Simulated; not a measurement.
# Phonon-limited resistivity of CaSn (Cmcm), part 3 of 4

Question: is the lattice of CaSn (Cmcm) stable, and if so, what are its coupling constant and resistivity?

DFT PBEsol, scalar-relativistic, plane waves, PAW.

So far. Step 3 (Tight relaxation): The largest force is now 1.3e-4 eV/Å and the largest stress component 0.0028 GPa, small enough for phonons. Step 4 (Phonons: q 2×2×2, k 4×4×4): Among the solved wavevectors the lowest mode, translations apart, is 29.2 cm⁻¹, so these are real on this k mesh. The relaxed cell has a, b, c = 4.727, 11.443, 4.340 Å (conventional setting).

## 5. Resistivity: q 2×2×2, k 4×4×4, scattering 8×8×8

The cheapest meshes give a first estimate and the cost of a run.

input.yaml

```yaml
crystal:
  lattice:
    - [2.3637293832, -5.7214213418, 0.0]
    - [2.3637293832, 5.7214213418, 0.0]
    - [0.0, 0.0, 4.3398163943]
  atoms:
    - { symbol: Ca, position: [0.1344524373, 0.8655475627, 0.25] }
    - { symbol: Ca, position: [0.8655475627, 0.1344524373, 0.75] }
    - { symbol: Sn, position: [0.4150826163, 0.5849173837, 0.25] }
    - { symbol: Sn, position: [0.5849173837, 0.4150826163, 0.75] }
kpoints:
  mp_grid: { grid: [4, 4, 4] }
hamiltonian:
  xc: pbesol
scf:
  occupations: { method: methfessel_paxton, width: 0.2 }
output:
  eigenvalues: true
phonons:
  method: dfpt
  qmesh: [2, 2, 2]
  temperatures: { t_max: 1000, t_step: 50 }
  qpath:
    path:
      - [[0.0, 0.0, 0.0], [-0.5, 0.5, 0.0], [-0.29267049, 0.70732951, 0.0]]
      - [[0.29267049, 0.29267049, 0.0], [0.0, 0.0, 0.0], [0.0, 0.0, 0.5], [0.29267049, 0.29267049, 0.5]]
      - [[-0.29267049, 0.70732951, 0.5], [-0.5, 0.5, 0.5], [-0.5, 0.5, 0.0]]
      - [[0.0, 0.0, 0.0], [0.0, 0.5, 0.0], [0.0, 0.5, 0.5], [0.0, 0.0, 0.5], [-0.5, 0.5, 0.5]]
    npoints: 10
  electrical_resistivity:
    mesh: [8, 8, 8]
    temperatures: [20.0, 50.0, 80.0, 100.0, 150.0, 200.0, 273.0, 300.0, 400.0, 500.0, 600.0, 800.0]
  superconductivity: { mesh: [8, 8, 8], eliashberg_equations: false }
  electron_occupations: "off"
```

Started as:

```sh
$ dft run input.yaml --threads 8 --pin off --max-ram 16384MiB --backend cpu --events-out ev --progress --plain --runs-dir out
```

Numbers of over 12 decimals in the logs are rounded to 6 here.

What it wrote:

```text
[...]
Crystal: 4 atoms, lattice volume = 117.382 Å³
Basis set: ecut = 420 eV, 2283 PW (Γ), exchange–correlation on 90×90×60 points (8 copies of the dense FFT grid, shifted against one another)
Bands: 29, of which v1, the nominal top of the filled ones, is band 24 counted from 1 (23 counted from 0)
Symmetry: 8 space group operations
k-points: 21 of 64
[...]
SCF iter   1: F=—  HF=-15489.728025 eV  |F-HF|=—  |Δ(HF+E_count)|=         —  Δρ=3.01e-3  dr2=1.05e-2  ethr=1.77e-3  ⟨swp⟩=9.1  Hψ=3204  notcnv=0
[...]
SCF iter  11: F=-15489.724621 eV  HF=-15489.724621 eV  |F-HF|=1.82e-12  |Δ(HF+E_count)|=  1.09e-11  S|Δr|=    0.00e0  Δρ=2.44e-8  dr2=1.68e-12  ethr=1.00e-12  ⟨swp⟩=6.8  Hψ=2586  notcnv=0
SCF 1 converged in 11 iterations: F = -15489.724621 eV  dr2 = 1.68e-12
[...]
SCF iter   3: F=-15489.724621 eV  HF=-15489.724621 eV  |F-HF|=5.46e-12  |Δ(HF+E_count)|=  7.28e-12  S|Δr|=    0.00e0  Δρ=5.87e-8  dr2=4.75e-12  ethr=1.00e-12  ⟨swp⟩=1.0  Hψ=1302  notcnv=0
SCF 2 converged in 3 iterations: F = -15489.724621 eV  dr2 = 4.75e-12
[...]
SCF iter   1: F=—  HF=-15489.728025 eV  |F-HF|=—  |Δ(HF+E_count)|=         —  Δρ=3.01e-3  dr2=1.05e-2  ethr=1.77e-3  ⟨swp⟩=9.1  Hψ=3204  notcnv=0
[...]
SCF iter  11: F=-15489.724621 eV  HF=-15489.724621 eV  |F-HF|=1.82e-12  |Δ(HF+E_count)|=  1.09e-11  S|Δr|=    0.00e0  Δρ=2.44e-8  dr2=1.69e-12  ethr=1.00e-12  ⟨swp⟩=3.0  Hψ=1249  notcnv=0
SCF 3 converged in 11 iterations: F = -15489.724621 eV  dr2 = 1.69e-12
[...]
SCF converged after 11 iterations
[...]
Free energy (F): -15489.724621 eV
[...]
Internal energy: -15489.722918 eV  (E = F + TS)
E sigma→0 (E₀):  -15489.724195 eV
Entropy (-TS):   -0.001703 eV (-0.426 meV/atom)
Fermi energy:    8.712918 eV
[...]
--- Band table (eV; the first three rows and the last of 21) ---
  k-point 0: bands = [... 20 lower, 6.1011, 7.1974, 7.5577, 8.7917, 9.3573, 9.5656, 10.8246, 11.5908, ... 1 higher]
  k-point 1: bands = [... 20 lower, 5.8229, 6.4806, 7.3238, 8.6416, 8.9555, 9.7288, 10.3501, 10.6973, ... 1 higher]
  k-point 2: bands = [... 20 lower, 6.2695, 6.2695, 7.7774, 7.7774, 8.2808, 8.2808, 11.2309, 11.2309, ... 1 higher]
  k-point 20: bands = [... 20 lower, 5.0877, 5.0877, 7.9813, 7.9813, 9.6214, 9.6214, 11.2398, 11.2398, ... 1 higher]
[...]
ASR residual: 1.842e-5 → 0.000e0 eV/Å²; symmetrization residual: 2.823e-7 eV/Å²
  ASR residual per site (eV/Å²): 1.84e-5 1.84e-5 1.38e-5 1.38e-5
[...]
--- Phonons (arbitrary-q DFPT): 6 irreducible q on the 2×2×2 mesh ---
[...]
interpolated dispersion: 114 rows × 12 modes
[...]
--- Electrical resistivity: potentials and phonons of a 2×2×2 supercell ---
  scattering by harmonic phonons alone, with no dipole-dipole term; scattering by other electrons, impurities, surfaces and spin disorder is left out, and so is spin–orbit coupling
  the resistivity is that of a variational response, whose dependence on the energy is improved iteratively
  at the Fermi level of each mesh (of a tensor a third of its trace):
           mesh   spin    states/(eV spin)  plasma energy (eV)         λ      λ_tr    ħω_log (meV)
          8×8×8                     1.0791              3.1131    0.3573    0.3500          10.997
          4×4×4                     8.3934              2.8310    4.1174    3.5665          19.964
  resistivity on the deck's mesh, µΩ·cm:
     T (K)       trace/3  mesh converged            xx            yy            zz    lowest order   relaxation time
     20.00     3.1072e-1              no     2.6705e-1     4.6073e-1     2.0436e-1       4.5163e-1         3.3618e-1
     50.00      3.8525e0              no      3.4982e0      5.5899e0      2.4695e0        4.3160e0          3.8702e0
     80.00      9.0778e0              no      8.1301e0      1.3116e1      5.9870e0        9.5911e0          9.0002e0
    100.00      1.2699e1              no      1.1302e1      1.8332e1      8.4631e0        1.3202e1          1.2558e1
    150.00      2.1477e1              no      1.8962e1      3.0972e1      1.4497e1        2.2036e1          2.1195e1
    200.00      2.9808e1              no      2.6203e1      4.2972e1      2.0250e1        3.0564e1          2.9396e1
    273.00      4.1296e1              no      3.6090e1      5.9576e1      2.8221e1        4.2606e1          4.0696e1
    300.00      4.5369e1              no      3.9556e1      6.5494e1      3.1057e1        4.6972e1          4.4698e1
    400.00      5.9844e1              no      5.1669e1      8.6702e1      4.1160e1        6.2874e1          5.8898e1
    500.00      7.3616e1              no      6.2899e1      1.0716e2      5.0794e1        7.8513e1          7.2378e1
    600.00      8.6956e1              no      7.3522e1      1.2721e2      6.0135e1        9.4014e1          8.5410e1
    800.00      1.1302e2              no      9.3720e1      1.6696e2      7.8389e1        1.2487e2          1.1081e2
  mean free path at 20 K (of a tensor a third of its trace): 1262 nm by what each carries, 928 by the Fermi surface alone
  Hall coefficient in a weak field at 20 K (a third of the trace): -7.536e-11 m³/C (how far it moves between the two finest meshes is not known); by each state's relaxation time: -5.627e-11 m³/C; by a constant relaxation time: -4.437e-11 m³/C
[...]
the resistivity times a path that all electrons share, by the Fermi surface of the deck's mesh alone (a third of the trace): 2.788e-15 Ω·m²
  not converged in the mesh (λ; λ_tr; the resistivity at 20 K by 88.14 %; the resistivity at 50 K by 136.78 %; the resistivity at 80 K by 139.04 %; the resistivity at 100 K by 134.26 %; the resistivity at 150 K by 126.32 %; the resistivity at 200 K by 117.04 %; the resistivity at 273 K by 108.73 %; the resistivity at 300 K by 107.19 %; the resistivity at 400 K by 101.91 %; the resistivity at 500 K by 98.67 %; the res [...]
  vibrations of 8 cells: unjudged by the run; compare a larger repeat
  the changes of the potential over all sites missed a rigid shift's by 0.00 % (the site terms' by 0.08 %)
  between the force constants' wavevectors the phonons are obtained by Fourier interpolation alone: phonons.electron_occupations is off
--- Superconductivity: potentials and phonons of a 2×2×2 supercell ---
  pairing by harmonic phonons, in the closed forms alone; spin fluctuations are left out, and so is spin–orbit coupling
           mesh         λ    ħω_log (meV)  μ* declared at (meV)
          8×8×8    0.3573          10.997               13.724
          4×4×4    4.1174          19.964               20.679
  λ by the species' shares of the modes' patterns: Ca 0.1286, Sn 0.2286
  transition temperature on the deck's mesh (K), isotropic and anisotropic, restricted to the Fermi surface (FSR) and over the full bandwidth (FBW), and the last with the density of states resolved in a narrower window:
        μ*   McMillan   Allen–Dynes      iso. FSR      iso. FBW    aniso. FSR    aniso. FBW  narrow window
      0.08      0.462         0.469             -             -             -             -              -
      0.10      0.263         0.266             -             -             -             -              -
      0.12      0.131         0.133             -             -             -             -              -
      0.13      0.087         0.088             -             -             -             -              -
      0.14      0.054         0.055             -             -             -             -              -
      0.16      0.017         0.017             -             -             -             -              -
      0.20      0.000         0.000             -             -             -             -              -
  not judged without the Eliashberg equations: between neighbouring meshes, the two finest first, λ moves by 1052.51 %
  vibrations of 8 cells: unjudged by the run; compare a larger repeat
[...]
```

Wall time 1.8 min (8 threads of Arm Neoverse V1, shared host); peak memory 1.4 GiB.

Numbers from this step:

- resistivity at 300 K: 45.37 μΩ cm, mean of the axes
- coupling constant λ: 0.3573
- density of states at the Fermi level: 1.079 states/eV a spin and cell
- log mean phonon energy ħω_log: 11 meV
- transport coupling constant λ_tr: 0.3521, 0.352, 0.3458 (xx, yy, zz)
- Drude plasma energy: 3.18, 2.491, 3.571 eV (xx, yy, zz)
- resistivity times mean free path: 27.13, 36.66, 19.85 × 10⁻¹⁶ Ω m² (xx, yy, zz)
- second-moment phonon energy ħω₂: 13.72 meV

The Eliashberg function α²F has structure finer than the step of the table below, so its rows give means over 0.5 meV, whole bins alone (the curve runs from 0.087 to 22.1 meV). Peaks (meV: height): α²F 7.90: 0.232, 8.95: 0.229, 15.20: 0.160, 17.80: 0.248, 19.37: 0.193, 20.41: 0.389, 21.63: 0.371; α²F tr 7.90: 0.226, 9.12: 0.210, 15.20: 0.173, 17.80: 0.287, 19.37: 0.196, 20.41: 0.335, 21.63: 0.373.

Eliashberg function α²F against phonon energy; means over each step:

```
phonon energy (meV)      α²F   α²F tr
                0.5        0        0
                1.0   4.2e-5   1.2e-5
                1.5   2.3e-4   1.0e-4
                2.0   7.7e-4   3.5e-4
                2.5  0.00220  0.00110
                3.0  0.00409  0.00235
                3.5  0.00727  0.00468
                4.0   0.0123  0.00879
                4.5   0.0196   0.0155
                5.0   0.0270   0.0234
                5.5   0.0348   0.0334
                6.0   0.0546   0.0539
                6.5    0.118    0.103
                7.0    0.170    0.154
                7.5    0.198    0.191
                8.0    0.211    0.204
                8.5    0.133    0.131
                9.0    0.206    0.194
                9.5    0.177    0.188
               10.0    0.124    0.130
               10.5   0.0267   0.0287
               11.0   9.6e-4  0.00104
               11.5        0        0
               12.0        0        0
               12.5        0        0
               13.0   8.9e-4   9.8e-4
               13.5   0.0295   0.0291
               14.0   0.0661   0.0640
               14.5   0.0833   0.0858
               15.0    0.137    0.145
               15.5    0.132    0.151
               16.0   0.0876    0.112
               16.5   0.0558   0.0688
               17.0    0.111    0.119
               17.5    0.205    0.238
               18.0    0.208    0.239
               18.5    0.123    0.131
               19.0    0.147    0.145
               19.5    0.160    0.165
               20.0    0.169    0.165
               20.5    0.348    0.310
               21.0    0.268    0.258
               21.5    0.362    0.346
```

Some states were left unconverged by the eigensolver. By its own test the run is not converged in the mesh. λ = 0.357 and 45.4 μΩ cm at 300 K. The run's own test puts 107 % between its two finest meshes on the component of the resistivity at 300 K that moves most, so it is not converged. By the run's own test λ moves by 1053 % between its two finest scattering meshes.

## 6. Electron–phonon run: q 2×2×2, k 6×6×6, scattering 8×8×8

The next rung changes the k mesh of the density and its response; the phonon self-energy between the q points, now taken in.

input.yaml, as its differences from that of step 5:

```diff
@@ -11,3 +11,3 @@
 kpoints:
-  mp_grid: { grid: [4, 4, 4] }
+  mp_grid: { grid: [6, 6, 6] }
 hamiltonian:
@@ -32,3 +32,2 @@
     temperatures: [20.0, 50.0, 80.0, 100.0, 150.0, 200.0, 273.0, 300.0, 400.0, 500.0, 600.0, 800.0]
-  superconductivity: { mesh: [8, 8, 8], eliashberg_equations: false }
-  electron_occupations: "off"
+  superconductivity: { mesh: [8, 8, 8] }
```

What it wrote:

```text
[...]
Crystal: 4 atoms, lattice volume = 117.382 Å³
Basis set: ecut = 420 eV, 2283 PW (Γ), exchange–correlation on 90×90×60 points (8 copies of the dense FFT grid, shifted against one another)
Bands: 29, of which v1, the nominal top of the filled ones, is band 24 counted from 1 (23 counted from 0)
Symmetry: 8 space group operations
k-points: 52 of 216
[...]
gaps at the Fermi level over the full bandwidth under μ* = 0.1, 0.068 K: 0.022 to 0.054 meV
  not converged in the mesh (λ, the transition temperature): between neighbouring meshes, the two finest first, λ moves by 839.97 % and the anisotropic transition temperature over the full bandwidth at μ* = 0.13 by (not known); converged means that the two finest part by at most 2.00 % and 5.00 %
  vibrations of 8 cells: unjudged by the run; compare a larger repeat
[...]
[key lines of the parts left out:]
SCF converged after 10 iterations
Free energy (F): -15489.796985 eV
Fermi energy:    8.634607 eV
```

Wall time 8.5 min (8 threads); peak memory 4.2 GiB; 65 min of CPU time.

This step gave:

```yaml
zero_point_energy: 0.09140 eV/cell
highest_frequency_solved_or_plainly_interpolated: 183.8 cm⁻¹
debye_temperature_second_moment: 243 K
resistivity_at_300_k: 44.91 μΩ cm, mean of the axes
coupling_constant_lambda: 0.3582
density_of_states_at_the_fermi_level: 1.077 states/eV a spin and cell
log_mean_phonon_energy_omega_log: 11.14 meV
transport_coupling_constant_lambda_tr: 0.3494, 0.3481, 0.3461 (xx, yy, zz)
drude_plasma_energy: 3.18, 2.491, 3.561 eV (xx, yy, zz)
resistivity_times_mean_free_path: 27.18, 36.63, 19.95 × 10⁻¹⁶ Ω m² (xx, yy, zz)
second_moment_phonon_energy_omega: 13.89 meV
```

The Eliashberg function α²F has structure finer than the step of the table below, so its rows give means over 1 meV, whole bins alone (the curve runs from 0.089 to 22.8 meV). Peaks (meV: height): α²F 8.0: 0.241, 9.2: 0.209, 15.8: 0.187, 17.3: 0.199, 20.7: 0.337, 21.9: 0.429; α²F tr 8.0: 0.239, 9.7: 0.230, 15.8: 0.206, 17.4: 0.226, 20.7: 0.321, 21.9: 0.417.

Eliashberg function α²F against phonon energy; means over each step:

```
phonon energy (meV)      α²F   α²F tr
                  1   7.6e-5   2.5e-5
                  2   1.0e-3   4.5e-4
                  3  0.00431  0.00232
                  4   0.0126  0.00802
                  5   0.0273   0.0214
                  6   0.0520   0.0498
                  7    0.162    0.141
                  8    0.194    0.190
                  9    0.159    0.154
                 10    0.139    0.152
                 11   0.0162   0.0177
                 12        0        0
                 13        0        0
                 14   0.0538   0.0510
                 15    0.122    0.131
                 16    0.123    0.138
                 17    0.115    0.130
                 18    0.176    0.196
                 19    0.128    0.129
                 20    0.201    0.190
                 21    0.271    0.266
                 22    0.295    0.267
```

By its own test the run is not converged in the mesh. λ = 0.358 and 44.9 μΩ cm at 300 K, against 0.357 and 45.4 in the run with q 2×2×2, k 4×4×4, scattering 8×8×8 (+0.3 % and -1.0 %). The run's own test puts 108 % between its two finest meshes on the component of the resistivity at 300 K that moves most, more than that change; on the next coarser mesh the mean ρ changes by -1.5 % between the two runs, against -1.0 % on the finest. By the run's own test λ moves by 840 % between its two finest scattering meshes.

## 7. Electron–phonon run: q 2×2×2, k 6×6×6, scattering 12×12×12

The next rung changes the scattering mesh, which samples the Fermi surface.

input.yaml, as its differences from that of step 6:

```diff
@@ -30,4 +30,4 @@
   electrical_resistivity:
-    mesh: [8, 8, 8]
+    mesh: [12, 12, 12]
     temperatures: [20.0, 50.0, 80.0, 100.0, 150.0, 200.0, 273.0, 300.0, 400.0, 500.0, 600.0, 800.0]
-  superconductivity: { mesh: [8, 8, 8] }
+  superconductivity: { mesh: [12, 12, 12] }
```

What it wrote:

```text
[...]
Crystal: 4 atoms, lattice volume = 117.382 Å³
Basis set: ecut = 420 eV, 2283 PW (Γ), exchange–correlation on 90×90×60 points (8 copies of the dense FFT grid, shifted against one another)
Bands: 29, of which v1, the nominal top of the filled ones, is band 24 counted from 1 (23 counted from 0)
Symmetry: 8 space group operations
k-points: 52 of 216
[...]
0.14      0.087         0.088    none_found    none_found    none_found    none_found     none_found
      0.16      0.032         0.033    none_found    none_found    none_found    none_found     none_found
      0.20      0.001         0.001    none_found    none_found    none_found    none_found     none_found
  none_found: no transition down to 0.1 K
[...]
vibrations of 8 cells: unjudged by the run; compare a larger repeat
[...]
[key lines of the parts left out:]
SCF converged after 10 iterations
Free energy (F): -15489.796985 eV
Fermi energy:    8.634607 eV
```

Wall time 9.3 min (8 threads); peak memory 4.2 GiB.

Numbers from this step:

```
resistivity at 300 K                 : 45.14 μΩ cm, mean of the axes
coupling constant λ                  : 0.373
density of states at the Fermi level : 1.119 states/eV a spin and cell
log mean phonon energy ħω_log        : 11.1 meV
transport coupling constant λ_tr     : 0.3653, 0.3652, 0.3593 (xx, yy, zz)
Drude plasma energy                  : 3.137, 2.522, 3.513 eV (xx, yy, zz)
resistivity times mean free path     : 27.48, 36.71, 18.64 × 10⁻¹⁶ Ω m² (xx, yy, zz)
second-moment phonon energy ħω₂      : 13.91 meV
```

Solved on the 2×2×2 mesh alone; all other wavevectors are interpolated. Phonon branches along the path, in cm⁻¹:

```
     point  branch 1  branch 2  branch 3  branch 4  branch 9  branch 10  branch 11  branch 12
         Γ         0         0         0        52       171        174        179        180
   halfway        24        26        53        57       165        170        178        181
         Y        33        37        63        77       158        162        176        184
   halfway        52        57        66        77       159        162        171        178
        C0        58        73        84        86       156        162        162        168
jump to Σ0        58        73        84        86       156        162        162        168
   halfway        33        56        66        75       168        168        168        173
         Γ         0         0         0        52       171        174        179        180
   halfway        38        50        65        69       165        166        174        177
         Z        73        73        80        80       156        156        171        171
   halfway        72        72        74        74       157        157        178        178
        A0        64        64        72        72       168        168        180        180
jump to E0        64        64        72        72       168        168        180        180
   halfway        63        63        77        77       170        170        176        176
         T        64        64        79        79       158        158        179        179
   halfway        53        63        67        75       156        169        175        179
         Y        33        37        63        77       158        162        176        184
 jump to Γ         0         0         0        52       171        174        179        180
   halfway        34        50        60        71       165        170        171        175
         S        51        75        86        90       150        151        166        171
   halfway        61        69        78        80       159        164        172        179
         R        65        65        72        72       168        168        180        180
   halfway        70        70        76        76       162        162        176        176
         Z        73        73        80        80       156        156        171        171
   halfway        68        68        80        80       157        157        176        176
         T        64        64        79        79       158        158        179        179
```

By its own test the run is not converged in the mesh. λ = 0.373 and 45.1 μΩ cm at 300 K, against 0.358 and 44.9 in the run with q 2×2×2, k 6×6×6, scattering 8×8×8 (+4.1 % and +0.5 %). By the run's own test λ moves by 13 % between its two finest scattering meshes.

(Continued in part 4 of 4.)

[Logs are printed without paths, hosts, clocks, repeated set-up lines and the standing remarks that a program may print on its own settings, such as how far it seeks lower states.]

[Hosts, paths, dates, database ids (printed as entryN), source tags and the programs' standing remarks are cut or masked in the printed files.]
